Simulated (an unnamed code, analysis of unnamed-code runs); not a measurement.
# LiF (Fm-3m): V_F (F centre), q = 0

One charge state (0) of a vacancy in LiF (Fm-3m), run in a cell of 64 host atoms with 1 F taken out.

Calculated with the unnamed code; plane-wave PAW DFT, PBE0; relaxation and single points of a defect supercell.

## Step 1: Set-up

The cell holds 63 atoms: 32 Li and 31 F. Its edges and angles: a = 8.135 Å, b = 8.135 Å, c = 8.135 Å, α = 90.0°, β = 90.0°, γ = 90.0°. It derives from LiF (space group Fm-3m). Nearest the centre at fractional (0.250, 0.500, 0.500): Li12 at 2.03 Å, Li27 at 2.03 Å, Li28 at 2.03 Å, Li19 at 2.03 Å, Li25 at 2.03 Å, Li56 at 2.03 Å, F14 at 2.88 Å, F8 at 2.88 Å.

Structure file:

```xyz
63
Lattice="8.1350 0.0000 0.0000 0.0000 8.1350 0.0000 0.0000 0.0000 8.1350" Properties=species:S:1:pos:R:3 pbc="T T T"
Li    0.0000    0.0000    0.0000
Li    0.0000    2.0337    2.0337
Li    2.0337    0.0000    2.0337
Li    2.0337    2.0337    0.0000
F     0.0000    0.0000    2.0337
F     0.0000    2.0337    0.0000
F     2.0337    0.0000    0.0000
F     2.0337    2.0337    2.0337
Li    0.0000    0.0000    4.0675
Li    0.0000    2.0337    6.1012
Li    2.0337    0.0000    6.1012
Li    2.0337    2.0337    4.0675
F     0.0000    0.0000    6.1012
F     0.0000    2.0337    4.0675
F     2.0337    0.0000    4.0675
F     2.0337    2.0337    6.1012
Li    0.0000    4.0675    0.0000
Li    0.0000    6.1012    2.0337
Li    2.0337    4.0675    2.0337
Li    2.0337    6.1012    0.0000
F     0.0000    4.0675    2.0337
F     0.0000    6.1012    0.0000
F     2.0337    4.0675    0.0000
F     2.0337    6.1012    2.0337
Li    0.0000    4.0675    4.0675
Li    0.0000    6.1012    6.1012
Li    2.0337    4.0675    6.1012
Li    2.0337    6.1012    4.0675
F     0.0000    4.0675    6.1012
F     0.0000    6.1012    4.0675
F     2.0337    6.1012    6.1012
Li    4.0675    0.0000    0.0000
Li    4.0675    2.0337    2.0337
Li    6.1012    0.0000    2.0337
Li    6.1012    2.0337    0.0000
F     4.0675    0.0000    2.0337
F     4.0675    2.0337    0.0000
F     6.1012    0.0000    0.0000
F     6.1012    2.0337    2.0337
Li    4.0675    0.0000    4.0675
Li    4.0675    2.0337    6.1012
Li    6.1012    0.0000    6.1012
Li    6.1012    2.0337    4.0675
F     4.0675    0.0000    6.1012
F     4.0675    2.0337    4.0675
F     6.1012    0.0000    4.0675
F     6.1012    2.0337    6.1012
Li    4.0675    4.0675    0.0000
Li    4.0675    6.1012    2.0337
Li    6.1012    4.0675    2.0337
Li    6.1012    6.1012    0.0000
F     4.0675    4.0675    2.0337
F     4.0675    6.1012    0.0000
F     6.1012    4.0675    0.0000
F     6.1012    6.1012    2.0337
Li    4.0675    4.0675    4.0675
Li    4.0675    6.1012    6.1012
Li    6.1012    4.0675    6.1012
Li    6.1012    6.1012    4.0675
F     4.0675    4.0675    6.1012
F     4.0675    6.1012    4.0675
F     6.1012    4.0675    4.0675
F     6.1012    6.1012    6.1012
```

Known beforehand: the electronic dielectric constant, 2.05, and the static one, 11.08, from a response run on this crystal (DFPT, PBE) at that run's own cell.

The cell's shortest repeat is 8.1 Å.

Spin is on, and the cell's moment is fixed at 1 μB.

## Step 2: Relaxation, PBE0

Random displacements of about 0.05 Å break the site symmetry at the start, so that the relaxation can reach a distorted minimum if there is one. Forces are taken at the zone centre alone. The electron count is odd, so at least one spin is unpaired; this run locks the moment at 1 μB.

The input, q0_M1.relax_smeared/input.yaml:

```yaml
crystal:
  lattice:
    - [4.06748282, 0.0, 0.0]
    - [0.0, 4.06748282, 0.0]
    - [0.0, 0.0, 4.06748282]
  atoms:
    - { symbol: Li, position: [0.0, 0.0, 0.0] }
    - { symbol: Li, position: [0.0, 0.5, 0.5] }
    - { symbol: Li, position: [0.5, 0.0, 0.5] }
    - { symbol: Li, position: [0.5, 0.5, 0.0] }
    - { symbol: F, position: [0.0, 0.0, 0.5] }
    - { symbol: F, position: [0.0, 0.5, 0.0] }
    - { symbol: F, position: [0.5, 0.0, 0.0] }
    - { symbol: F, position: [0.5, 0.5, 0.5] }
  supercell: [2, 2, 2]
  defects: [{ vacancy: 30 }]
basis:
  ecutwfc: 420
  xc_grid: 2
hamiltonian:
  xc: pbe0
kpoints:
  mp_grid: { grid: [1, 1, 1] }
magnetization:
  spin_polarized: true
  initial_magnetization: 1
  spin_locking: { lock_magnetization: hard }
scf:
  occupations: { method: fermi_dirac, width: 0.01 }
  max_iter: 100
output:
  forces: true
  charged_corrections: { epsilon: 2.05, static_epsilon: 11.08 }
relax:
  f_tol: 0.01
  max_steps: 80
  random_displacement: { amplitude: 0.05, seed: 7 }
checkpoint:
  write: "../q0_M1.relax_smeared.run"
  compress: false
  write_wavefunctions: true
  write_every: 100000
```

Started as:

```
> dft run input.yaml --threads 4 --pin off --max-ram 11304MiB --backend cpu --events-out ev --progress --plain --runs-dir out
```

Numbers of over 12 decimals in the logs are rounded to 6 here.

Log:

```text
[... repeated set-up lines and file paths are left out, and long positions are rounded to six places ...]
Engine: dft, aarch64-unknown-linux-gnu
Pseudopotentials: kind: paw
Pseudopotential: Li, paw, valence charge 3, recommended cutoff 420 eV (normal), Li.paw
Pseudopotential: F, paw, valence charge 7, recommended cutoff 420 eV (normal), F.paw
Functional definition: PBE0
  parameter a = 0.25
  parameter kappa = 0.804
  parameter beta = 0.066725
  exchange = (1 - a)*pbe_x(kappa = kappa, mu = beta*pi^2/3) + a*exact_x
  correlation = pbe_c(beta = beta)
Crystal: 63 atoms, lattice volume = 538.353 Å³
Basis set: ecut = 420 eV, 10443 PW (Γ), exchange–correlation on 120×120×120 points (8 copies of the dense FFT grid, shifted against one another)
Bands: 220, of which v1, the nominal top of the filled ones, is band 157 counted from 1 (156 counted from 0)
Symmetry: 1 space group operations
k-points: 1
Non-local potential: Li, projectors of the file, l = 0: 3, l = 1: 2, l = 2: 1
Non-local potential: F, projectors of the file, l = 0: 2, l = 1: 2, l = 2: 1
PAW form: soft (Blöchl's): semilocal exchange-correlation on the pseudo side does not see the compensation charge
PAW frozen core: F, regenerated for the run's functional, and the local potential with it (the file was generated under x = pbe(κ = 0.804, μ = 0.219515), c = pbe(β = 0.066725))
PAW one-centre angular grid: Li, 110 points (default); XC on 64 Gauss nodes
PAW one-centre angular grid: F, 110 points (default); XC on 64 Gauss nodes
Initial density: superposition of atomic densities (chi_scale 0.1, normalization cell, long waves kept (reshape's long-wave potential 0.35 eV rms))
Starting moments: Σ|m| = 1 μB on 63 of 63 sites
Initial wavefunctions: pseudopotential atomic-orbital guess
Functional: x = pbe(κ = 0.804, μ = 0.219515), c = pbe(β = 0.066725), warm-up for x = 0.75 pbe(κ = 0.804, μ = 0.219515) + 0.25 exact, c = pbe(β = 0.066725)
iter 1 solved again at ethr=3.52e-3 eV; its pass at ethr=1.00e-1 eV (dr2=1.10e1 eV) is discarded
SCF iter   1: F=—  HF=-31704.354112 eV  |F-HF|=—  |Δ(HF+E_count)|=         —  Δρ=3.06e-2 (↑2.86e-2 ↓3.06e-2)  dr2=1.12e1  dr2_m=9.48e-2  M=1.000 μB ∫|m|=1.023 μB  β_m=0.30  ethr=3.52e-3  ⟨swp⟩=6.0  Hψ=2328  notcnv=0
preconditioner: auto → none  [insulator: Δε(μ)=3.742 eV  Ē_g=18.901 eV  σ=0.010 eV  W_gap=1.00  n_scr=146 (ndim 8)  ℏωp=25.3 eV  f_vac=0.000  D(μ)=0.00/eV (n_scr^D=0)]
SCF iter   2: F=—  HF=-31703.690070 eV  |F-HF|=—  |Δ(HF+E_count)|=   6.64e-1  Δρ=2.01e-2 (↑1.82e-2 ↓2.01e-2)  dr2=4.11e0  dr2_m=5.02e-2  M=1.000 μB ∫|m|=1.019 μB  β_m=0.49  ethr=3.52e-3  ⟨swp⟩=9.0  Hψ=1021  notcnv=0
SCF iter   3: F=—  HF=-31704.300740 eV  |F-HF|=—  |Δ(HF+E_count)|=   6.11e-1  Δρ=6.75e-3 (↑6.57e-3 ↓6.75e-3)  dr2=4.48e-1  dr2_m=5.94e-3  M=1.000 μB ∫|m|=1.015 μB  β_m=0.50  ethr=1.31e-3  ⟨swp⟩=5.0  Hψ=1063  notcnv=0
iter 4 solved again at ethr=4.38e-6 eV; its pass at ethr=1.43e-4 eV (dr2=1.37e-2 eV) is discarded
SCF iter   4: F=—  HF=-31704.435586 eV  |F-HF|=—  |Δ(HF+E_count)|=   1.35e-1  Δρ=9.59e-4 (↑9.49e-4 ↓9.59e-4)  dr2=1.39e-2  dr2_m=2.17e-4  M=1.000 μB ∫|m|=1.014 μB  β_m=0.61  ethr=4.38e-6  ⟨swp⟩=6.5  Hψ=2226  notcnv=0  defer=3
SCF iter   5: F=—  HF=-31704.443839 eV  |F-HF|=—  |Δ(HF+E_count)|=   8.25e-3  Δρ=3.62e-4 (↑3.62e-4 ↓3.42e-4)  dr2=1.31e-3  dr2_m=1.39e-5  M=1.000 μB ∫|m|=1.014 μB  β_m=0.62  ethr=4.38e-6  ⟨swp⟩=4.5  Hψ=1219  notcnv=0  defer=2
SCF iter   6: F=—  HF=-31704.444474 eV  |F-HF|=—  |Δ(HF+E_count)|=   6.35e-4  Δρ=1.96e-4 (↑1.96e-4 ↓1.88e-4)  dr2=4.38e-4  dr2_m=9.79e-7  M=1.000 μB ∫|m|=1.014 μB  β_m=0.55  ethr=4.17e-7  ⟨swp⟩=5.5  Hψ=1181  notcnv=0  defer=2
SCF iter   7: F=—  HF=-31704.445418 eV  |F-HF|=—  |Δ(HF+E_count)|=   9.44e-4  Δρ=4.00e-5 (↑4.00e-5 ↓3.67e-5)  dr2=1.51e-5  dr2_m=2.35e-7  M=1.000 μB ∫|m|=1.014 μB  β_m=0.62  ethr=1.40e-7  ⟨swp⟩=3.5  Hψ=891  notcnv=0  defer=2
SCF iter   8: F=—  HF=-31704.445428 eV  |F-HF|=—  |Δ(HF+E_count)|=   1.01e-5  Δρ=8.07e-6 (↑8.07e-6 ↓7.58e-6)  dr2=7.45e-7  dr2_m=2.05e-8  M=1.000 μB ∫|m|=1.014 μB  β_m=0.63  ethr=4.82e-9  ⟨swp⟩=3.5  Hψ=942  notcnv=0  defer=1
SCF iter   9: F=—  HF=-31704.445428 eV  |F-HF|=—  |Δ(HF+E_count)|=   4.56e-7  Δρ=4.37e-6 (↑4.35e-6 ↓4.37e-6)  dr2=2.22e-7  dr2_m=3.82e-9  M=1.000 μB ∫|m|=1.014 μB  β_m=0.54  ethr=2.38e-10  ⟨swp⟩=4.5  Hψ=1029  notcnv=0  defer=1
SCF iter  10: F=-31704.445428 eV  HF=-31704.445428 eV  |F-HF|=1.13e-8  |Δ(HF+E_count)|=   2.39e-8  Δρ=9.71e-7 (↑8.65e-7 ↓9.71e-7)  dr2=3.59e-9  dr2_m=1.40e-9  M=1.000 μB ∫|m|=1.014 μB  ethr=7.09e-11  ⟨swp⟩=3.5  Hψ=860  notcnv=0  defer=2
SCF 1 converged in 10 iterations: F = -31704.445428 eV  dr2 = 3.59e-9
  greatest PAW one-centre occupation: 1.000 electrons in one spin orbital (limit 2), on the Li atom at site 55 (counted from 0), in its partial waves of l = 0
Initial density: handed on by an earlier stage of this run
Starting moments: Σ|m| = 1 μB on 63 of 63 sites; this step starts from the density that it was given
Initial wavefunctions: those handed on with the density
Functional: x = 0.75 pbe(κ = 0.804, μ = 0.219515) + 0.25 exact, c = pbe(β = 0.066725)
Exchange kernel: α = 0.2500, full range, Wigner–Seitz truncation, v(0) = 2268.0589 eV·Å³, q-mesh 1×1×1, nearest image of the exchange supercell L = 8.13 Å, pair-density grid 40×40×40, without the augmentation charges, whose exchange is taken in its separable [...]
Frozen-core exchange: fock
iter 1 solved again at ethr=6.22e-5 eV; its pass at ethr=1.00e-1 eV (dr2=1.95e-1 eV) is discarded
SCF iter   1: F=—  HF=-31707.154557 eV  |F-HF|=—  |Δ(HF+E_count)|=         —  Δρ=3.75e-3 (↑3.73e-3 ↓3.75e-3)  dr2=2.86e-1  dr2_m=5.53e-5  M=1.000 μB ∫|m|=1.023 μB  β_m=0.30  ethr=6.22e-5  ⟨swp⟩=5.0  Hψ=2210  notcnv=0
SCF iter   2: F=—  HF=-31707.187031 eV  |F-HF|=—  |Δ(HF+E_count)|=   3.25e-2  Δρ=2.66e-3 (↑2.66e-3 ↓2.66e-3)  dr2=1.14e-1  dr2_m=4.73e-5  M=1.000 μB ∫|m|=1.019 μB  β_m=0.46  ethr=6.22e-5  ⟨swp⟩=5.0  Hψ=900  notcnv=0
SCF iter   3: F=—  HF=-31707.164754 eV  |F-HF|=—  |Δ(HF+E_count)|=   2.23e-2  Δρ=1.83e-3 (↑1.83e-3 ↓1.83e-3)  dr2=2.72e-2  dr2_m=1.19e-5  M=1.000 μB ∫|m|=1.018 μB  β_m=0.52  ethr=3.64e-5  ⟨swp⟩=5.0  Hψ=1203  notcnv=0
SCF iter   4: F=—  HF=-31707.153171 eV  |F-HF|=—  |Δ(HF+E_count)|=   1.16e-2  Δρ=3.98e-4 (↑3.98e-4 ↓3.94e-4)  dr2=1.92e-3  dr2_m=3.77e-6  M=1.000 μB ∫|m|=1.018 μB  β_m=0.56  ethr=8.30e-6  ⟨swp⟩=4.0  Hψ=1125  notcnv=0
SCF iter   5: F=—  HF=-31707.152814 eV  |F-HF|=—  |Δ(HF+E_count)|=   3.57e-4  Δρ=1.75e-4 (↑1.75e-4 ↓1.71e-4)  dr2=6.25e-4  dr2_m=4.11e-7  M=1.000 μB ∫|m|=1.018 μB  β_m=0.60  ethr=6.08e-7  ⟨swp⟩=5.0  Hψ=770  notcnv=0
[...]
SCF iter   2: F=—  HF=-31707.485484 eV  |F-HF|=—  |Δ(HF+E_count)|=   1.49e-2  Δρ=1.82e-4 (↑1.70e-4 ↓1.82e-4)  dr2=4.55e-4  dr2_m=5.83e-7  M=1.000 μB ∫|m|=1.017 μB  β_m=0.31  ethr=2.63e-7  ⟨swp⟩=5.0  Hψ=1156  notcnv=0  defer=4
SCF iter   3: F=—  HF=-31707.485640 eV  |F-HF|=—  |Δ(HF+E_count)|=   1.56e-4  Δρ=1.34e-4 (↑1.25e-4 ↓1.34e-4)  dr2=2.35e-4  dr2_m=3.06e-7  M=1.000 μB ∫|m|=1.017 μB  β_m=0.53  ethr=1.35e-7  ⟨swp⟩=4.0  Hψ=783  notcnv=0  defer=9
iter 4 solved again at ethr=2.50e-9 eV; its pass at ethr=7.50e-8 eV (dr2=7.83e-6 eV) is discarded
SCF iter   4: F=—  HF=-31707.485560 eV  |F-HF|=—  |Δ(HF+E_count)|=   8.01e-5  Δρ=2.29e-5 (↑2.16e-5 ↓2.29e-5)  dr2=7.92e-6  dr2_m=2.63e-8  M=1.000 μB ∫|m|=1.017 μB  β_m=0.59  ethr=2.50e-9  ⟨swp⟩=4.0  Hψ=1794  notcnv=0  defer=2
SCF iter   5: F=-31707.485558 eV  HF=-31707.485557 eV  |F-HF|=7.07e-8  |Δ(HF+E_count)|=   2.78e-6  Δρ=8.51e-6 (↑7.63e-6 ↓8.51e-6)  dr2=4.16e-7  dr2_m=4.93e-9  M=1.000 μB ∫|m|=1.017 μB  ethr=2.47e-9  ⟨swp⟩=4.0  Hψ=840  notcnv=0  defer=3
SCF 12 stopped early in 5 iterations: F = -31707.485558 eV  dr2 = 4.16e-7
  Residual-converged pass: ⟨swp⟩=3.0  Hψ=922  notcnv=0  max |occ|·‖R‖ = 5.4e-6 eV (tolerance 6.7e-6 eV)  dr2=3.99e-7  dr2_m=5.10e-9  dr2_onsite=8.70e-9  max |Δocc| = 0.0e0
hybrid outer 1: dexx = +1.667e-2 eV, tail = 2.71e-5 eV
SCF iter   1: F=—  HF=-31707.484977 eV  |F-HF|=—  |Δ(HF+E_count)|=         —  Δρ=8.63e-6 (↑8.63e-6 ↓8.51e-6)  dr2=2.11e-6  dr2_m=3.93e-10  M=1.000 μB ∫|m|=1.017 μB  β_m=0.30  ethr=4.32e-8  ⟨swp⟩=9.0  Hψ=1293  notcnv=0
SCF iter   2: F=—  HF=-31707.484977 eV  |F-HF|=—  |Δ(HF+E_count)|=   5.17e-8  Δρ=6.26e-6 (↑6.26e-6 ↓6.17e-6)  dr2=9.73e-7  dr2_m=2.64e-10  M=1.000 μB ∫|m|=1.017 μB  β_m=0.54  ethr=6.50e-10  ⟨swp⟩=4.0  Hψ=770  notcnv=0  defer=2
SCF iter   3: F=—  HF=-31707.484976 eV  |F-HF|=—  |Δ(HF+E_count)|=   3.19e-7  Δρ=1.68e-6 (↑1.68e-6 ↓1.68e-6)  dr2=1.26e-7  dr2_m=7.80e-11  M=1.000 μB ∫|m|=1.017 μB  β_m=0.54  ethr=3.11e-10  ⟨swp⟩=4.0  Hψ=950  notcnv=0  defer=4
SCF iter   4: F=-31707.484976 eV  HF=-31707.484976 eV  |F-HF|=1.30e-9  |Δ(HF+E_count)|=   6.75e-8  Δρ=5.95e-7 (↑5.90e-7 ↓5.95e-7)  dr2=3.62e-9  dr2_m=1.58e-11  M=1.000 μB ∫|m|=1.017 μB  ethr=3.82e-11  ⟨swp⟩=4.0  Hψ=875  notcnv=0  defer=4
SCF 13 converged in 4 iterations: F = -31707.484976 eV  dr2 = 3.62e-9
  Residual-converged pass: ⟨swp⟩=3.0  Hψ=845  notcnv=0  max |occ|·‖R‖ = 5.9e-7 eV (tolerance 7.1e-7 eV)  dr2=3.48e-9  dr2_m=1.61e-11  dr2_onsite=9.42e-11  max |Δocc| = 0.0e0
hybrid outer 2: dexx = +5.583e-7 eV, tail = 1.37e-8 eV, Δε = 1.43e-3 eV (about 3.39e-5 eV left of the loop's levels), ΔF = 2.44e-2 eV/Å (tail 2.42e-3)
SCF iter   1: F=—  HF=-31707.484976 eV  |F-HF|=—  |Δ(HF+E_count)|=         —  Δρ=8.12e-7 (↑8.05e-7 ↓8.12e-7)  dr2=6.58e-9  dr2_m=1.67e-11  M=1.000 μB ∫|m|=1.017 μB  β_m=0.30  ethr=2.19e-11  ⟨swp⟩=13.5  Hψ=1444  notcnv=0
SCF iter   2: F=-31707.484976 eV  HF=-31707.484976 eV  |F-HF|=9.68e-10  |Δ(HF+E_count)|=   1.42e-9  Δρ=5.45e-7 (↑5.43e-7 ↓5.45e-7)  dr2=2.32e-9  dr2_m=7.56e-12  M=1.000 μB ∫|m|=1.017 μB  ethr=3.75e-12 (applied; sched 2.09e-12)  ⟨swp⟩=3.0  Hψ=757  notcnv=0  defer=2
SCF 14 converged in 2 iterations: F = -31707.484976 eV  dr2 = 2.32e-9
  Residual-converged pass: ⟨swp⟩=2.0  Hψ=753  notcnv=0  max |occ|·‖R‖ = 2.1e-7 eV (tolerance 7.1e-7 eV)  dr2=2.27e-9  dr2_m=7.54e-12  dr2_onsite=1.12e-10  max |Δocc| = 0.0e0
hybrid outer 3: dexx = +2.642e-10 eV, tail = 4.88e-9 eV, Δε = 3.67e-5 eV (about 3.49e-5 eV left of the loop's levels), ΔF = 7.00e-4 eV/Å (tail 3.96e-4)
this state was not tested for a lower state beside it, because the functional holds exact exchange (a hybrid, or Hartree-Fock), whose exchange loop this test does not read (fock_operator); [...]
relax step   5: F+E_penalty+E_count = -31707.48497620 eV  Δ(F+E_penalty+E_count) = -5.621e-4 eV  max|allowed force component| = 2.329e-3 eV/Å  Δτ_max = 0.0037 Å  (11 SCF iters, accepted)
hybrid SCF converged: 3 outer / 11 inner (+0 warm-up), last move |dexx| = 2.64e-10 eV, tail = 4.88e-9 eV
Magnetization: 1.0000 μB (157.0000 up, 156.0000 down)
Absolute magnetization: 1.0179 μB (∫|ρ↑−ρ↓|, with the PAW one-centre terms)
Spin contamination: 0.0003 ħ² per cell (⟨S²⟩ above its minimum at these occupations)
Per-site moments (μB) at R_I (Å): [(5.2499802377451685e-5, 0.836882), (0.00012734, 0.838051), (0.000281461, 0.832332), [... 60 left out ...]
Free energy (F): -31707.484976 eV
Harris-Foulkes:  -31707.484976 eV  (|F-HF|=9.68e-10)
Internal energy: -31707.484976 eV  (E = F + TS)
E sigma→0 (E₀):  -31707.484976 eV
Fermi energy:    7.097141 (↑ 8.078597, ↓ 3.585284) eV
--- Per-component energies (eV) ---
  E_band       = -4742.414094
  E_kinetic    = 7217.380051
  E_local      = -20909.458023  (includes V_loc(G=0)·N_el)
  E_nonlocal   = 1176.209079
  E_hartree    = 7429.862105
  E_xc         = -2204.605268
  E_vxc        = -2827.736058  (∫ρ·V_xc dr)
  E_exx        = -1330.945415  (= α·E_x^exact, valence–valence)
  E_paw        = -6228.496880  (= ΣΔE_a)
  E_vpaw       = -1596.712085  (= ΣTr[D̂ρ^β])
  E_aug_tail   = 0.068939  (compensation charges beyond the density's cutoff)
  E_ewald      = -16856.612302
  E_core_change = -0.887261  (= ΣΔE_core)
  E_smearing   = -0.000000  (= −TS)
  E_closure    = -0.000002  (closes the sum)
  Σ components = -31707.484976   (vs F -31707.484976, Δ=0.00e0)
--- Forces (eV/Å), atoms counted from 1 ---
  atom   1  Li     0.00019833     0.00020516     0.00017420
  atom   2  Li     0.00069300     0.00088048     0.00124236
  [... 5 atoms left out ...]
  atom   8  F     -0.00010454    -0.00115538    -0.00145271
  [... 3 atoms left out ...]
  atom  12  Li     0.00006291     0.00215810     0.00034706
  [... 1 atom left out ...]
  atom  14  F     -0.00137903    -0.00134511    -0.00031344
  [... 4 atoms left out ...]
  atom  19  Li    -0.00009436     0.00007478     0.00233667
  [... 4 atoms left out ...]
  atom  24  F     -0.00041458     0.00134353    -0.00106056
  atom  25  Li     0.00194092     0.00028303     0.00009681
  [... 1 atom left out ...]
  atom  27  Li    -0.00013211     0.00018903    -0.00218706
  atom  28  Li    -0.00022110    -0.00183421    -0.00005366
  [... 2 atoms left out ...]
  atom  31  F      0.00013092     0.00138362     0.00113141
  [... 24 atoms left out ...]
  atom  56  Li    -0.00204378     0.00005493     0.00015564
  [... 7 atoms left out ...]
  max |Σ_I F_I| component: 2.18e-3 eV/Å
--- Band table (eV) ---
  k-point 0 ↑: bands = ["-44.5325", "-44.5038", "-44.5038", "-44.4974", [... 192 left out ...] "17.0013", "17.2552", "17.2553", "17.2554"]
  k-point 0 ↓: bands = ["-44.5298", "-44.5018", "-44.5018", "-44.4956", [... 192 left out ...] "17.0226", "17.2561", "17.2562", "17.2563"]
  guard bands above this table: 20 of the run's 220 bands. The solve was not asked for them (output.publish_guard_bands: true or output.eigenvalues: true publishes all)
--- Relaxed structure (5 steps of the walk, 5 accepted, 0 SCFs on fresh bases) ---
  F+E_penalty+E_count = -31707.48497620 eV   max|allowed force component| = 2.329e-3 eV/Å
  atoms:
    - { symbol: Li, position: [-8.785726492648588e-5, -0.000764, -0.000161] }
    - { symbol: Li, position: [0.000794, 0.249509, 0.250094] }
    [... 5 atoms left out ...]
    - { symbol: F, position: [0.250522, 0.247680, 0.248288] }
    [... 3 atoms left out ...]
    - { symbol: Li, position: [0.250519, 0.241462, 0.499824] }
    [... 1 atom left out ...]
    - { symbol: F, position: [-0.001041, 0.247686, 0.499858] }
    [... 4 atoms left out ...]
    - { symbol: Li, position: [0.250532, 0.499242, 0.242051] }
    [... 4 atoms left out ...]
    - { symbol: F, position: [0.250531, 0.750805, 0.248280] }
    - { symbol: Li, position: [-0.007246, 0.499223, 0.499852] }
    [... 1 atom left out ...]
    - { symbol: Li, position: [0.250520, 0.499220, 0.757636] }
    - { symbol: Li, position: [0.250532, 0.757007, 0.499863] }
    [... 2 atoms left out ...]
    - { symbol: F, position: [0.250517, 0.750808, 0.751415] }
    [... 24 atoms left out ...]
    - { symbol: Li, position: [0.508298, 0.499236, 0.499834] }
    [... 7 atoms left out ...]
```

Run time: 5 min. Hardware: 4 threads of Arm Neoverse V2, shared host; peak memory 1.5 GiB.

The steps of the relaxation:

| step | energy less that of the first step (eV) | largest force component (eV/Å) |
| --- | --- | --- |
| 1 | 0.0000 | 0.3836 |
| 2 | -0.1981 | 0.2042 |
| 3 | -0.3292 | 0.0186 |
| 4 | -0.3292 | 0.0186 |
| 5 | -0.3298 | 0.0023 |

The atoms that moved most (Å, from the sites as typed, ahead of the random displacement, the mean shift of all atoms taken out):

| atom | dx | dy | dz | length |
| --- | --- | --- | --- | --- |
| Li19 | 0.000 | 0.000 | -0.063 | 0.063 |
| Li27 | 0.000 | 0.000 | 0.063 | 0.063 |
| Li12 | 0.000 | -0.063 | 0.000 | 0.063 |
| Li56 | 0.063 | 0.000 | 0.000 | 0.063 |
| Li25 | -0.063 | 0.000 | 0.000 | 0.063 |
| Li28 | 0.000 | 0.063 | 0.000 | 0.063 |
| F21 | -0.013 | 0.000 | -0.013 | 0.018 |
| F29 | -0.013 | 0.000 | 0.013 | 0.018 |

The largest force component ends at 0.0023 eV/Å, within the tolerance of 0.01 eV/Å. The energy fell by 0.33 eV, counted from the randomly displaced start.

The atoms nearest to the centre after the run:

| atom | distance (Å) |
| --- | --- |
| Li28 | 2.091 |
| Li25 | 2.093 |
| Li27 | 2.096 |
| Li19 | 2.098 |
| Li56 | 2.101 |
| Li12 | 2.103 |
| F30 | 2.887 |
| F31 | 2.889 |
| F29 | 2.890 |
| F24 | 2.891 |
| F21 | 2.892 |
| F61 | 2.893 |
| F14 | 2.895 |
| F60 | 2.896 |
| F16 | 2.898 |
| F52 | 2.898 |

[end of part 1 of 2]

[Logs are printed without paths, hosts, clocks, repeated set-up lines and the standing remarks that a program may print on its own settings, such as how far it seeks lower states.]

[Hosts, paths, dates, database ids (printed as entryN), source tags and the programs' standing remarks are cut or masked in the printed files.]

[A defect's name tells the site on which it was built; relaxed atoms can leave that site.]

[For some hosts the program warned that the k-mesh of the response run may be too coarse for force constants and the static dielectric constant; such warnings are not shown here.]
